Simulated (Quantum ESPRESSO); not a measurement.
# BP (F-43m): functionals and potentials for phonons

Aim: how far do the phonons of BP (F-43m) hang on the functional and the potentials?

Program: Quantum ESPRESSO 7.5. Level of theory: DFT LDA, scalar-relativistic, plane waves, PseudoDojo norm-conserving pseudopotentials. Results are calculated unless marked as measured.

The experiments to compare with:

For BP, zinc blende (metal-flux-grown single crystal, 100 K), “Thermal expansion coefficients of high thermal conducting BAs and BP materials” (2019, arxiv:1906.04101) gives, by single-crystal XRD (Mo K-alpha): lattice constant a (cubic a at 100 K) 4.5383 ± 0.0008 Å.

For BP, zinc blende (synthetic BP; powder or crystal not specified, 300 K), “Boron phosphide under pressure: in situ study by Raman scattering and X-ray diffraction” (2015, arxiv:1505.05714) gives, by Raman scattering, 514.5 nm, backscattering: Raman mode (TO at Gamma (T2), ambient spectrum) 794 cm⁻¹ [very weak band; the pressure fit in the same paper quotes about 797 cm-1].

Report form: the programs' logs are mostly left out.

**1. Starting point**

Symmetry: F-43m, No. 216, cubic system. Conventional cell: a = 4.538 Å, b = 4.538 Å, c = 4.538 Å, α = 90.00°, β = 90.00°, γ = 90.00°. Nearest to B lie 4 P at 1.97 Å. P has 4 B at 1.97 Å nearest. Farther neighbours are not listed.

**2. A probe with smearing**

Before anything dear is run, a loose run with smearing shows whether this is a metal and how far the cell is from rest.

The input, probe.in:

```
 &control
    calculation='scf',
    prefix='x',
    outdir='./tmp',
    pseudo_dir='./pseudo',
    tprnfor=.true.,
    tstress=.true.,
    verbosity='high',
 /
 &system
    ibrav=0,
    nat=2,
    ntyp=2,
    ecutwfc=76.0,
    occupations='smearing',
    smearing='gaussian',
    degauss=0.01,
 /
 &electrons
    conv_thr=1.0d-07,
    mixing_beta=0.7,
    electron_maxstep=100,
 /
ATOMIC_SPECIES
 B      10.8100  B.upf
 P      30.9738  P.upf
CELL_PARAMETERS angstrom
     0.000000000    2.269000000    2.269000000
     2.269000000    0.000000000    2.269000000
     2.269000000    2.269000000    0.000000000
ATOMIC_POSITIONS crystal
 B      0.000000000   0.000000000   0.000000000
 P      0.250000000   0.250000000   0.250000000
K_POINTS automatic
 6 6 6 0 0 0
```

Command:

```
OMP_NUM_THREADS=1 mpirun -n 4 pw.x -nk 4 -in probe.in > probe.out
```

Wall time 1.6 s (4 MPI ranks of Arm Neoverse V1, shared host); 6.2 s of CPU time.

This step gave:

* volume per atom: 11.68 Å³
* pressure: -5.467 GPa
* gap on the k-mesh: 1.315 eV

A gap of 1.3 eV opens on this mesh, so the crystal is taken as an insulator; the start stands at -5.5 GPa.

**3. Relaxing the cell and atoms**

The relaxation runs at a cutoff a fifth above that of the response, since stress converges more slowly with the basis than frequencies do. Forces and stress are brought to rest with tight thresholds.

The input, relax.in:

```
 &control
    calculation='vc-relax',
    prefix='x',
    outdir='./tmp',
    pseudo_dir='./pseudo',
    tprnfor=.true.,
    tstress=.true.,
    forc_conv_thr=2.0d-05,
    etot_conv_thr=1.0d-07,
    nstep=40,
 /
 &system
    ibrav=0,
    nat=2,
    ntyp=2,
    ecutwfc=91,
    occupations='fixed',
    nbnd=6,
 /
 &electrons
    conv_thr=1.0d-11,
    mixing_beta=0.7,
    electron_maxstep=100,
 /
 &ions
 /
 &cell
    press_conv_thr=0.2,
 /
ATOMIC_SPECIES
 B      10.8100  B.upf
 P      30.9738  P.upf
CELL_PARAMETERS angstrom
     0.000000000    2.269000000    2.269000000
     2.269000000    0.000000000    2.269000000
     2.269000000    2.269000000    0.000000000
ATOMIC_POSITIONS crystal
 B      0.000000000   0.000000000   0.000000000
 P      0.250000000   0.250000000   0.250000000
K_POINTS automatic
 8 8 8 0 0 0
```

Command:

```
OMP_NUM_THREADS=1 mpirun -n 4 pw.x -nk 4 -in relax.in > relax.out
```

Elapsed: 12 s, on 4 MPI ranks; 47 s of CPU time.

Relaxation path:

| step | energy less that of the first step (eV) | largest force (eV/Å) | pressure (GPa) | volume (Å³) |
| --- | --- | --- | --- | --- |
| 1 | 0.0000 | 0.0000 | -5.54 | 23.36 |
| 2 | -0.0134 | 0.0000 | -0.93 | 22.71 |
| 3 | -0.0138 | 0.0000 | 0.04 | 22.58 |
| 4 | -0.0138 | 0.0000 | 0.00 | 22.59 |
| 5 | -0.0137 | 0.0000 | 0.00 | 22.59 |

| conventional cell, symmetrised | before | after | change |
| --- | --- | --- | --- |
| a (Å) | 4.538 | 4.487 | -1.1 % |
| b (Å) | 4.538 | 4.487 | -1.1 % |
| c (Å) | 4.538 | 4.487 | -1.1 % |
| volume (Å³/atom) | 11.68 | 11.29 | -3.3 % |

Final coordinates:

```cif
data_structure
_symmetry_space_group_name_H-M 'P 1'
_symmetry_Int_Tables_number 1
_cell_length_a 3.1730
_cell_length_b 3.1730
_cell_length_c 3.1730
_cell_angle_alpha 60.000
_cell_angle_beta 60.000
_cell_angle_gamma 60.000
_cell_volume 22.59
loop_
_atom_site_label
_atom_site_type_symbol
_atom_site_fract_x
_atom_site_fract_y
_atom_site_fract_z
_atom_site_occupancy
B1 B 0.00000 0.00000 0.00000 1
P2 P 0.25000 0.25000 0.25000 1
```

The last row of the table of steps is pw.x's closing run on a basis chosen anew for the final cell, so its energy can jump.

Read from the output:

```
volume per atom   : 11.29 Å³
pressure          : -0.001 GPa
gap on the k-mesh : 1.196 eV
```

The volume changes by -3.3 % from the cell with which this run began.

**4. Ground state**

Perturbation theory inherits every error of the wavefunctions, so the threshold is set near the limit of the arithmetic. With a gap, occupations are fixed, which also allows the response to an electric field.

The input, scf.in:

```
 &control
    calculation='scf',
    prefix='x',
    outdir='./tmp',
    pseudo_dir='./pseudo',
    tprnfor=.true.,
    tstress=.true.,
 /
 &system
    ibrav=0,
    nat=2,
    ntyp=2,
    ecutwfc=76.0,
    occupations='fixed',
    nbnd=6,
 /
 &electrons
    conv_thr=1.0d-12,
    mixing_beta=0.7,
    electron_maxstep=100,
 /
ATOMIC_SPECIES
 B      10.8100  B.upf
 P      30.9738  P.upf
CELL_PARAMETERS angstrom
     0.000000000    2.243617474    2.243617474
     2.243617474    0.000000000    2.243617474
     2.243617474    2.243617474    0.000000000
ATOMIC_POSITIONS crystal
 B      0.000000000   0.000000000   0.000000000
 P      0.250000000   0.250000000   0.250000000
K_POINTS automatic
 8 8 8 0 0 0
```

Command:

```
OMP_NUM_THREADS=1 mpirun -n 4 pw.x -nk 4 -in scf.in > scf.out
```

Run time: 2.8 s. Hardware: 4 MPI ranks; 11 s of CPU time.

This step gave:

| Item | Value |
| --- | --- |
| pressure | -0.04400 GPa |

The cell stands at -0.044 GPa, close enough for phonons.

**5. Linear response at Γ**

At q = 0 one unit cell holds all displacements; symmetry groups them into irreducible representations that are solved one by one. The response to a field gives ε∞ and the Born charges, which polar modes need.

The input, ph.in:

```
phonons
 &inputph
    prefix='x',
    outdir='./tmp',
    fildyn='g.dyn',
    tr2_ph=1.0d-18,
    epsil=.true.,
 /
0.000000000000 0.000000000000 0.000000000000
```

Command:

```
OMP_NUM_THREADS=1 mpirun -n 4 ph.x -nk 4 -in ph.in > ph.out
```

Elapsed: 30 s, on 4 MPI ranks; 1.9 min of CPU time.

Read from the output:

| Property | Result |
| --- | --- |
| miss of the charge sum rule | 0.07311 e |
| largest acoustic frequency at the zone centre before the sum rule | -0.45 cm⁻¹ |
| highest optical zone-centre mode (no LO-TO term) | 821.4 cm⁻¹ |
| lowest optical zone-centre mode | 821.4 cm⁻¹ |
| mean high-frequency dielectric constant | 9.461 |
| largest Born charge in size (third of the trace) | 0.6768 e |

Born charge (rows field, columns displacement), before the sum rule (e), principal values of the symmetric part by kind of site:

| atom | atoms with these values | low | middle | high | mean |
| --- | --- | --- | --- | --- | --- |
| B1 | 1 | -0.6768 | -0.6768 | -0.6768 | -0.6768 |
| P2 | 1 | 0.6037 | 0.6037 | 0.6037 | 0.6037 |

In full for B1:

```
-0.6768  0.0000  0.0000
 0.0000 -0.6768  0.0000
 0.0000  0.0000 -0.6768
```

High-frequency dielectric tensor:

```
9.46 0.00 0.00
0.00 9.46 0.00
0.00 0.00 9.46
```

The acoustic modes at Γ come out as far as 0.5 cm⁻¹ from zero, where they should vanish, a small numerical error; the Born charges miss their sum rule by 0.073 e, too much: mesh or cutoff is short for the field response.

**6. Modes with the sum rule**

A rigid shift of the crystal must cost nothing, but grids and finite bases break this; the acoustic sum rule is imposed before the matrix is diagonalised again. With Born charges the intensities follow, and the static dielectric tensor.

The input, dynmat.in:

```
 &input
    fildyn='g.dyn',
    asr='simple',
    fileig='dynmat.eig',
    lperm=.true.,
 /
```

Command:

```
dynmat.x -in dynmat.in > dynmat.out
```

Wall time 0.46 s (1 thread).

This step gave:

```yaml
mean_static_dielectric_constant: 9.626
```

Unit eigenvectors of the mass-weighted matrix after the sum rule; no LO-TO term. The modes at Γ (shares of kinetic energy by element, %):

| mode | frequency (cm⁻¹) | symmetry | B % | P % |
| --- | --- | --- | --- | --- |
| 1 | 0.0 | acoustic | 26 | 74 |
| 2 | 0.0 | acoustic | 26 | 74 |
| 3 | 0.0 | acoustic | 26 | 74 |
| 4 | 821.4 | T2 | 74 | 26 |
| 5 | 821.4 | T2 | 74 | 26 |
| 6 | 821.4 | T2 | 74 | 26 |

Displacements in mode 5 (821.4 cm⁻¹), the largest set to 1:
```
B1   0.00  0.00  1.00
P2   0.00  0.00 -0.35
```

Degenerate modes summed, no LO-TO term. Infrared lines, with heights relative to the strongest:

| position (cm⁻¹) | lines merged | label | IR intensity, relative |
| --- | --- | --- | --- |
| 821 | 3 | T2 | 100 |

Static dielectric tensor (ions relaxed, fixed cell):

```
9.63 0.00 0.00
0.00 9.63 0.00
0.00 0.00 9.63
```

The rule moves no optical mode by more than 0.1 cm⁻¹.

**7. Modes along a direction of q (1 0 0)**

A longitudinal polar mode sets up a macroscopic field that stiffens it; the term hangs on the direction from which q goes to zero.

The input, dynmat.in:

```
 &input
    fildyn='g.dyn',
    asr='simple',
    fileig='dynmat.eig',
    q(1)=1.0,
    q(2)=0.0,
    q(3)=0.0,
 /
```

Command:

```
dynmat.x -in dynmat.in > dynmat.out
```

Run time: 0.44 s. Hardware: 1 thread.

Read from the output:

```yaml
highest_mode_moved_by_the_lo_to_term: 828.6 cm⁻¹
```

Zone-centre frequencies as printed; negative means imaginary. Modes:

| mode | frequency (cm⁻¹) |
| --- | --- |
| 1 | 0 |
| 2 | 0 |
| 3 | 0 |
| 4 | 821.4 |
| 5 | 821.4 |
| 6 | 828.6 |

The field moves one mode, from 821 to 829 cm⁻¹; the others stay.

**8. Relaxing the cell and atoms, PBE, PseudoDojo NC**

Each level has its own equilibrium cell, and frequencies belong to that cell.

The potential files change with the level, under the same file names as before.

This step: DFT PBE, scalar-relativistic, plane waves, PseudoDojo norm-conserving pseudopotentials (Quantum ESPRESSO 7.5).

Changes to relax.in since step 3:

```diff
@@ -33,5 +33,5 @@
 CELL_PARAMETERS angstrom
-     0.000000000    2.269000000    2.269000000
-     2.269000000    0.000000000    2.269000000
-     2.269000000    2.269000000    0.000000000
+     0.000000000    2.243617474    2.243617474
+     2.243617474    0.000000000    2.243617474
+     2.243617474    2.243617474    0.000000000
 ATOMIC_POSITIONS crystal
@@ -40,2 +40,2 @@
 K_POINTS automatic
- 8 8 8 0 0 0
+ 10 10 10 0 0 0
```

Command:

```
OMP_NUM_THREADS=1 mpirun -n 4 pw.x -nk 4 -in relax.in > relax.out
```

It took 19 s on 4 MPI ranks; 74 s of CPU time.

The steps of the relaxation:

| step | energy less that of the first step (eV) | largest force (eV/Å) | pressure (GPa) | volume (Å³) |
| --- | --- | --- | --- | --- |
| 1 | 0.0000 | 0.0000 | 6.94 | 22.59 |
| 2 | -0.0190 | 0.0000 | 0.77 | 23.40 |
| 3 | -0.0193 | 0.0000 | 0.04 | 23.50 |
| 4 | -0.0193 | 0.0000 | 0.00 | 23.51 |
| 5 | -0.0193 | 0.0000 | 0.00 | 23.51 |

| conventional cell, symmetrised | before | after | change |
| --- | --- | --- | --- |
| a (Å) | 4.487 | 4.547 | +1.3 % |
| b (Å) | 4.487 | 4.547 | +1.3 % |
| c (Å) | 4.487 | 4.547 | +1.3 % |
| volume (Å³/atom) | 11.29 | 11.75 | +4.1 % |

The relaxed structure:

```xyz
2
Lattice="0.0000 2.2736 2.2736 2.2736 0.0000 2.2736 2.2736 2.2736 0.0000" Properties=species:S:1:pos:R:3 pbc="T T T"
B     0.0000    0.0000    0.0000
P     1.1368    1.1368    1.1368
```

This step gave:

```yaml
volume_per_atom: 11.75 Å³
pressure: -0.001 GPa
gap_on_the_k_mesh: 1.260 eV
```

The volume changes by +4.1 % from the cell with which this run began.

**9. Ground state, PBE, PseudoDojo NC**

Changes to scf.in since step 4:

```diff
@@ -25,5 +25,5 @@
 CELL_PARAMETERS angstrom
-     0.000000000    2.243617474    2.243617474
-     2.243617474    0.000000000    2.243617474
-     2.243617474    2.243617474    0.000000000
+     0.000000000    2.273648700    2.273648700
+     2.273648700    0.000000000    2.273648700
+     2.273648700    2.273648700    0.000000000
 ATOMIC_POSITIONS crystal
```

Command:

```
OMP_NUM_THREADS=1 mpirun -n 4 pw.x -nk 4 -in scf.in > scf.out
```

The job ended after 3.2 s (4 MPI ranks).

This step gave:

```
pressure          : -0.002 GPa
gap on the k-mesh : 1.288 eV
```

**10. Linear response at Γ, PBE, PseudoDojo NC**

It starts from a fresh copy of the ground state of step 9.

ph.in is that of step 5.

Command:

```
OMP_NUM_THREADS=1 mpirun -n 4 ph.x -nk 4 -in ph.in > ph.out
```

Wall time 33 s (4 MPI ranks).

Numbers from this step:

```
miss of the charge sum rule                                       : 0.06992 e
largest acoustic frequency at the zone centre before the sum rule : -0.83 cm⁻¹
highest optical zone-centre mode (no LO-TO term)                  : 800.2 cm⁻¹
lowest optical zone-centre mode                                   : 800.2 cm⁻¹
mean high-frequency dielectric constant                           : 9.435
largest Born charge in size (third of the trace)                  : 0.5316 e
```

Born charge (rows field, columns displacement), before the sum rule (e), principal values of the symmetric part by kind of site:

| atom | atoms with these values | low | middle | high | mean |
| --- | --- | --- | --- | --- | --- |
| B1 | 1 | -0.5316 | -0.5316 | -0.5316 | -0.5316 |
| P2 | 1 | 0.4616 | 0.4616 | 0.4616 | 0.4616 |

In full for P2:

```
0.4616 0.0000 0.0000
0.0000 0.4616 0.0000
0.0000 0.0000 0.4616
```

The acoustic modes at Γ come out as far as 0.8 cm⁻¹ from zero, where they should vanish, a small numerical error; the Born charges miss their sum rule by 0.070 e, too much: mesh or cutoff is short for the field response.

**11. Modes with the sum rule, PBE, PseudoDojo NC**

The input, dynmat.in:

```
 &input
    fildyn='g.dyn',
    asr='simple',
    fileig='dynmat.eig',
    lperm=.true.,
 /
```

Command:

```
dynmat.x -in dynmat.in > dynmat.out
```

It took 0.44 s on 1 thread.

Read from the output:

```yaml
mean_static_dielectric_constant: 9.536
```

Unit eigenvectors of the mass-weighted matrix after the sum rule; no LO-TO term. Modes at Γ, with each element's share of the kinetic energy:

| mode | frequency (cm⁻¹) | symmetry | B % | P % |
| --- | --- | --- | --- | --- |
| 1 | 0.0 | acoustic | 26 | 74 |
| 2 | 0.0 | acoustic | 26 | 74 |
| 3 | 0.0 | acoustic | 26 | 74 |
| 4 | 800.2 | T2 | 74 | 26 |
| 5 | 800.2 | T2 | 74 | 26 |
| 6 | 800.2 | T2 | 74 | 26 |

With PBE and PseudoDojo NC the highest optical mode lies at 800 cm⁻¹, -2.6 % from the first level, in a cell 4.1 % larger.

**12. A frozen mode, PBE, PseudoDojo NC**

The atoms are moved along one mode, by 0.015 Å at most in any Cartesian component, and the restoring forces give its frequency without the response code: a check of the response kernel of this functional.

The input, frozen.in:

```
 &control
    calculation='scf',
    prefix='x',
    outdir='./tmp',
    pseudo_dir='./pseudo',
    tprnfor=.true.,
 /
 &system
    ibrav=0,
    nat=2,
    ntyp=2,
    ecutwfc=76.0,
    occupations='fixed',
    nbnd=6,
 /
 &electrons
    conv_thr=1.0d-11,
    mixing_beta=0.7,
    electron_maxstep=100,
 /
ATOMIC_SPECIES
 B      10.8100  B.upf
 P      30.9738  P.upf
CELL_PARAMETERS angstrom
     0.000000000    2.273648700    2.273648700
     2.273648700    0.000000000    2.273648700
     2.273648700    2.273648700    0.000000000
ATOMIC_POSITIONS crystal
 B      0.003298663  -0.003298663   0.003298663
 P      0.248848864   0.251151136   0.248848864
K_POINTS automatic
 8 8 8 0 0 0
```

Command:

```
OMP_NUM_THREADS=1 mpirun -n 4 pw.x -nk 4 -in frozen.in > frozen.out
```

Run time: 6.5 s. Hardware: 4 MPI ranks.

This step gave:

| Quantity | Value |
| --- | --- |
| gap on the k-mesh | 1.129 eV |
| frequency from the forces | 800.1 cm⁻¹ |
| frequency from linear response | 800.2 cm⁻¹ |

The forces give 800.1 cm⁻¹ against 800.2 cm⁻¹ from linear response after the sum rule.

**13. The LO-TO splitting (0 0 1)**

The input, dynmat.in:

```
 &input
    fildyn='g.dyn',
    asr='simple',
    fileig='dynmat.eig',
    q(1)=0.0,
    q(2)=0.0,
    q(3)=1.0,
 /
```

Command:

```
dynmat.x -in dynmat.in > dynmat.out
```

The job ended after 0.45 s (1 thread).

This step gave:

```
highest mode moved by the LO-TO term : 804.5 cm⁻¹
```

Zone-centre frequencies as printed; negative means imaginary. Modes:

| mode | frequency (cm⁻¹) |
| --- | --- |
| 1 | 0 |
| 2 | 0 |
| 3 | 0 |
| 4 | 800.2 |
| 5 | 800.2 |
| 6 | 804.5 |

The field moves one mode, from 800 to 804 cm⁻¹; the others stay.

**14. Relaxation, PBEsol, PseudoDojo NC**

The potential files change with the level, under the same file names as before.

This step: DFT PBEsol, scalar-relativistic, plane waves, PseudoDojo norm-conserving pseudopotentials (Quantum ESPRESSO 7.5).

relax.in is that of step 8.

Command:

```
OMP_NUM_THREADS=1 mpirun -n 4 pw.x -nk 4 -in relax.in > relax.out
```

It took 17 s on 4 MPI ranks.

Relaxation path:

| step | energy less that of the first step (eV) | largest force (eV/Å) | pressure (GPa) | volume (Å³) |
| --- | --- | --- | --- | --- |
| 1 | 0.0000 | 0.0000 | 3.92 | 22.59 |
| 2 | -0.0060 | 0.0000 | 0.40 | 23.04 |
| 3 | -0.0061 | 0.0000 | 0.01 | 23.10 |
| 4 | -0.0061 | 0.0000 | 0.00 | 23.10 |
| 5 | -0.0061 | 0.0000 | 0.00 | 23.10 |

| conventional cell, symmetrised | before | after | change |
| --- | --- | --- | --- |
| a (Å) | 4.487 | 4.521 | +0.7 % |
| b (Å) | 4.487 | 4.521 | +0.7 % |
| c (Å) | 4.487 | 4.521 | +0.7 % |
| volume (Å³/atom) | 11.29 | 11.55 | +2.3 % |

Final coordinates:

```xyz
2
Lattice="0.0000 2.2603 2.2603 2.2603 0.0000 2.2603 2.2603 2.2603 0.0000" Properties=species:S:1:pos:R:3 pbc="T T T"
B     0.0000    0.0000    0.0000
P     1.1302    1.1302    1.1302
```

This step gave:

```
volume per atom   : 11.55 Å³
pressure          : 0.001 GPa
gap on the k-mesh : 1.123 eV
```

The volume changes by +2.3 % from the cell with which this run began.

**15. Ground state, PBEsol, PseudoDojo NC**

Changes to scf.in since step 9:

```diff
@@ -25,5 +25,5 @@
 CELL_PARAMETERS angstrom
-     0.000000000    2.273648700    2.273648700
-     2.273648700    0.000000000    2.273648700
-     2.273648700    2.273648700    0.000000000
+     0.000000000    2.260328701    2.260328701
+     2.260328701    0.000000000    2.260328701
+     2.260328701    2.260328701    0.000000000
 ATOMIC_POSITIONS crystal
```

Command:

```
OMP_NUM_THREADS=1 mpirun -n 4 pw.x -nk 4 -in scf.in > scf.out
```

Wall time 3.1 s (4 MPI ranks); 12 s of CPU time.

Read from the output:

```yaml
pressure: 0.002 GPa
gap_on_the_k_mesh: 1.156 eV
```

**16. Linear response at Γ, PBEsol, PseudoDojo NC**

It starts from a fresh copy of the ground state of step 15.

ph.in is that of step 10.

Command:

```
OMP_NUM_THREADS=1 mpirun -n 4 ph.x -nk 4 -in ph.in > ph.out
```

Elapsed: 32 s, on 4 MPI ranks.

Numbers from this step:

```yaml
miss_of_the_charge_sum_rule: 0.0766 e
largest_acoustic_frequency_at_the_zone_centre_before_the_sum_rule: -5.49 cm⁻¹
highest_optical_zone_centre_mode_no_lo_to_term: 811.6 cm⁻¹
lowest_optical_zone_centre_mode: 811.6 cm⁻¹
mean_high_frequency_dielectric_constant: 9.609
largest_born_charge_in_size_third_of_the_trace: 0.5955 e
```

[end of part 1 of 2]

[Host names and launcher messages were left out of these logs when they were recorded.]

[Logs are printed without paths, hosts, clocks, repeated set-up lines and the standing remarks that a program may print on its own settings, such as how far it seeks lower states.]

[Hosts, paths, dates, database ids (printed as entryN), source tags and the programs' standing remarks are cut or masked in the printed files.]
